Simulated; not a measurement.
# Cost against accuracy in the optics of SbP (model structure), part 2 of 2

How far do the settings move the optical read-outs of SbP (model structure)? The structure is a model built here, which may or may not match a known phase.

DFT, PBE, plane-wave PAW, default files, scalar-relativistic, independent-particle optical response without local fields.

So far. Step 4 (Line width, 0.3 eV): The static polarisability goes from 4.91 to 4.92 Å, the least direct gap stays at 2.06 eV, the onset stays at 2.06 eV and the strongest peak goes from 3.25 to 3.26 eV, at about the same cost. Step 5 (Scissors of 0.5 eV): The static polarisability goes from 4.91 to 4.30 Å, the least direct gap goes from 2.06 to 2.56 eV, the onset goes from 2.06 to 2.56 eV and the strongest peak goes from 3.25 to 3.62 eV, at about the same cost.

## Step 7: Functional LDA

Another local or semilocal functional on the same cell shows how much of the result is the choice of functional.

This step: DFT, LDA, plane-wave PAW, default files, scalar-relativistic, independent-particle optical response without local fields.

input.yaml

```yaml
crystal:
  lattice:
    - [3.736423829, 0.0, 0.0]
    - [1.8682119145, 3.2358379552, 0.0]
    - [0.0, 0.0, 26.4678877104]
  atoms:
    - { symbol: Sb, position: [0.6666666667, 0.6666666667, 0.3556309738] }
    - { symbol: P, position: [0.0, 0.0, 0.3014756023] }
  periodic: [true, true, false]
kpoints:
  mp_grid: { grid: [8, 8, 1] }
scf:
  occupations: { method: fixed }
hamiltonian:
  xc: lda
  pseudopotentials: { kind: paw }
output:
  optics:
    e_range: [0, 10]
    de: 0.05
    sigma: 0.1
    nscf_kmesh: { grid: [15, 15, 1] }
    bands: { spectra_wanted_up_to: 10 }
```

Command:

```console
$ dft run input.yaml --threads 4 --pin off --max-ram 8192MiB --backend cpu --events-out ev --progress --plain --runs-dir out
```

Numbers of over 12 decimals in the logs are rounded to 6 here.

The log of the run:

```text
[...]
Crystal: 2 atoms, lattice volume = 320.009 Å³
Basis set: ecut = 420 eV, 6281 PW (Γ)
Bands: 14, of which v1, the nominal top of the filled ones, is band 10 counted from 1 (9 counted from 0)
[...]
k-points: 10 of 64 (time reversal used)
[...]
SCF 1 converged in 13 iterations: F = -7061.191628 eV  dr2 = 6.59e-13
[...]
SCF converged after 13 iterations
Free energy (F): -7061.191628 eV
[...]
Fermi energy:    -5.790736 eV
[...]
(head of the table of spectra)
# eps_inf(xx yy zz) = 3.468879 3.468879 2.023558
# eps_inf_bands = all
# eps_inf_summed_bands(xx yy zz) = 3.451487 3.451487 2.005748
# eps_inf_completed(xx yy zz) = 3.468879 3.468879 2.023558
# k_sum = mesh_cells
# eps2_relative_error = 0.0006
# eps_inf_relative_error = 0.0038
# f_sum_n_eff(xx yy zz) = 10.331448 10.331448 10.255758 of n_electrons = 20.000000
# f_sum_n_eff_momentum_only(xx yy zz) = 9.448457 9.448457 9.406860
# n_bands = 35
# n_bands_set_by = photon_energy
# valid_up_to_ev = 14.120585
# evaluated_top_ev = 45.300000
# all_electron_strengths = true
# band_completion = completed
# lanczos_steps = 9
# wanted_up_to_ev = 10.000000
# change_inside_cells = 0.0003 (estimated)
```

Elapsed: 8.7 s, on 4 threads of AMD EPYC 9R45, shared host; peak memory 1.1 GiB.

Numbers from this step:

| Quantity | Value |
| --- | --- |
| static polarisability along x | 5.200 Å |
| onset (0.5 % absorbance, or the direct gap if higher) | 1.956 eV |
| strongest absorbance peak | 3.001 eV |
| peak absorbance | 23.98 % |
| least direct gap on the mesh | 1.956 eV |
| bands summed | 35 |
| spectra valid up to | 14.12 eV |
| electrons in the f-sum | 10.33 |

The absorbance of the free sheet has structure finer than the step of the table below, so its rows give means over 0.25 eV, whole bins alone (the curve runs from 0 to 10 eV). Peaks (eV: height): base run 3.250: 24.4, 4.300: 16.8, 5.250: 13.6; functional LDA 3.000: 24.0, 4.250: 16.6, 5.150: 13.3.

The runs together. Absorbance of the free sheet against photon energy; means over each step:

```csv
photon energy (eV),base run (%),functional LDA (%)
1.50,0,0
1.75,0.00654,0.130
2.00,1.42,2.97
2.25,4.63,6.03
2.50,6.63,6.91
2.75,8.28,11.4
3.00,20.0,22.7
3.25,23.9,22.5
3.50,18.8,18.4
3.75,17.3,16.6
4.00,14.0,13.2
4.25,15.1,15.1
4.50,13.0,12.1
4.75,10.8,10.3
5.00,11.9,12.2
5.25,13.0,12.1
5.50,9.57,8.47
5.75,6.55,6.04
6.00,5.21,4.76
6.25,4.09,3.96
6.50,3.95,3.99
6.75,4.07,4.04
7.00,4.44,4.74
7.25,5.86,5.50
7.50,4.24,3.89
7.75,4.29,4.18
8.00,3.26,3.11
8.25,3.36,3.14
8.50,2.86,2.90
8.75,2.73,2.56
9.00,2.90,2.75
9.25,4.20,4.10
9.50,3.88,3.86
9.75,3.18,3.18
```

The static polarisability goes from 4.91 to 5.20 Å, the least direct gap goes from 2.06 to 1.96 eV, the onset goes from 2.06 to 1.96 eV and the strongest peak goes from 3.25 to 3.00 eV, at about the same cost.

## Step 8: Uniaxial strain, x +4.0 %

Deforming the cell changes overlaps and with them gaps and oscillator strengths.

This step: DFT, PBE, plane-wave PAW, default files, scalar-relativistic, independent-particle optical response without local fields.

input.yaml, as its differences from that of step 7:

```diff
@@ -2,4 +2,4 @@
   lattice:
-    - [3.736423829, 0.0, 0.0]
-    - [1.8682119145, 3.2358379552, 0.0]
+    - [3.8858807821, 0.0, 0.0]
+    - [1.9429403911, 3.2358379552, 0.0]
     - [0.0, 0.0, 26.4678877104]
@@ -14,3 +14,3 @@
 hamiltonian:
-  xc: lda
+  xc: pbe
   pseudopotentials: { kind: paw }
@@ -21,3 +21,3 @@
     sigma: 0.1
-    nscf_kmesh: { grid: [15, 15, 1] }
+    nscf_kmesh: { grid: [14, 14, 1] }
     bands: { spectra_wanted_up_to: 10 }
```

The log of the run:

```text
[...]
Crystal: 2 atoms, lattice volume = 332.809 Å³
Basis set: ecut = 420 eV, 6517 PW (Γ)
Bands: 14, of which v1, the nominal top of the filled ones, is band 10 counted from 1 (9 counted from 0)
[...]
k-points: 21 of 64 (time reversal used)
[...]
SCF 1 converged in 11 iterations: F = -7239.860811 eV  dr2 = 5.46e-13
[...]
SCF converged after 11 iterations
Free energy (F): -7239.860811 eV
[...]
Fermi energy:    -5.578366 eV
[...]
(head of the table of spectra)
# eps_inf(xx yy zz) = 3.396850 3.299500 2.005584
# eps_inf_bands = all
# eps_inf_summed_bands(xx yy zz) = 3.380196 3.282973 1.988618
# eps_inf_completed(xx yy zz) = 3.396850 3.299500 2.005584
# k_sum = mesh_cells
# eps2_relative_error = 0.0006
# eps_inf_relative_error = 0.0039
# f_sum_n_eff(xx yy zz) = 10.326688 10.343974 10.268715 of n_electrons = 20.000000
# f_sum_n_eff_momentum_only(xx yy zz) = 9.434306 9.451306 9.403872
# n_bands = 37
# n_bands_set_by = photon_energy
# valid_up_to_ev = 14.176479
# evaluated_top_ev = 45.600000
# all_electron_strengths = true
# band_completion = completed
# lanczos_steps = 8
# wanted_up_to_ev = 10.000000
# change_inside_cells = 0.0004 (estimated)
```

Elapsed: 18 s, on 4 threads; peak memory 1.2 GiB.

This step gave:

* static polarisability along x: 5.048 Å
* onset (0.5 % absorbance, or the direct gap if higher): 1.943 eV
* strongest absorbance peak: 2.999 eV
* peak absorbance: 22.84 %
* least direct gap on the mesh: 1.775 eV
* bands summed: 37
* spectra valid up to: 14.18 eV

The atoms keep their fractional positions in the strained cell; they aren't relaxed.

The static polarisability goes from 4.91 to 5.05 Å, the least direct gap goes from 2.06 to 1.77 eV, the onset goes from 2.06 to 1.94 eV and the strongest peak goes from 3.25 to 3.00 eV, at 2.1 times the base run's time.

## Step 9: Runs side by side

Missteps, static runs and runs along another axis are left out of this table.

Times are for 4 threads of AMD EPYC 9R45, shared host. The runs compared:

```csv
no.,run,static polarisability along x (Å),least direct gap on the mesh (eV),"onset (0.5 % absorbance, or the direct gap if higher) (eV)",strongest absorbance peak (eV),time,memory (GiB)
1,spectrum,4.906,2.056,2.056,3.250,8.5 s,1.1
2,"line width, 0.3 eV",4.924,2.056,2.056,3.258,8.7 s,1.1
3,scissors of 0.5 eV,4.297,2.556,2.556,3.616,8.1 s,1.1
4,functional LDA,5.200,1.956,1.956,3.001,8.7 s,1.1
5,"uniaxial strain, x +4.0 %",5.048,1.775,1.943,2.999,18 s,1.2
```

## Step 10: What came out

```yaml
static_polarisability_along_x: 4.91 Å
onset_0p5_absorbance_or_the_direct_gap_if_higher: 2.06 eV
strongest_absorbance_peak: 3.25 eV
peak_absorbance: 24.4 %
```

In words: The static polarisability, missteps apart, moves most in “scissors of 0.5 eV” (-12 %), “functional LDA” (+6 %) and “uniaxial strain, x +4.0 %” (+3 %). It changes by under 1 % in “line width, 0.3 eV”. Lines 0.1 eV wide carry a tail of absorption under the direct gap, past the threshold already at 1.96 eV. Across the runs of step 9 the static polarisability along x runs from 4.30 Å (scissors of 0.5 eV) to 5.20 Å (functional LDA), while the wall time spans a factor of 2.2. Excitons and phonon-assisted transitions are missing, and so are local fields; PBE gaps are as a rule too small, which pulls the onset down and the polarisability up. In the base run ε includes the program's bounded estimate of what the bands above those summed add. Spin-orbit coupling is left out although heavy atoms are present. In the base run the cell is 26.5 Å high, and the in-plane polarisability is (ε − 1) times that height over 4π; a run in another cell uses its own height.

[Logs are printed without paths, hosts, clocks, repeated set-up lines and the standing remarks that a program may print on its own settings, such as how far it seeks lower states.]

[Hosts, paths, dates, database ids (printed as entryN), source tags and the programs' standing remarks are cut or masked in the printed files.]
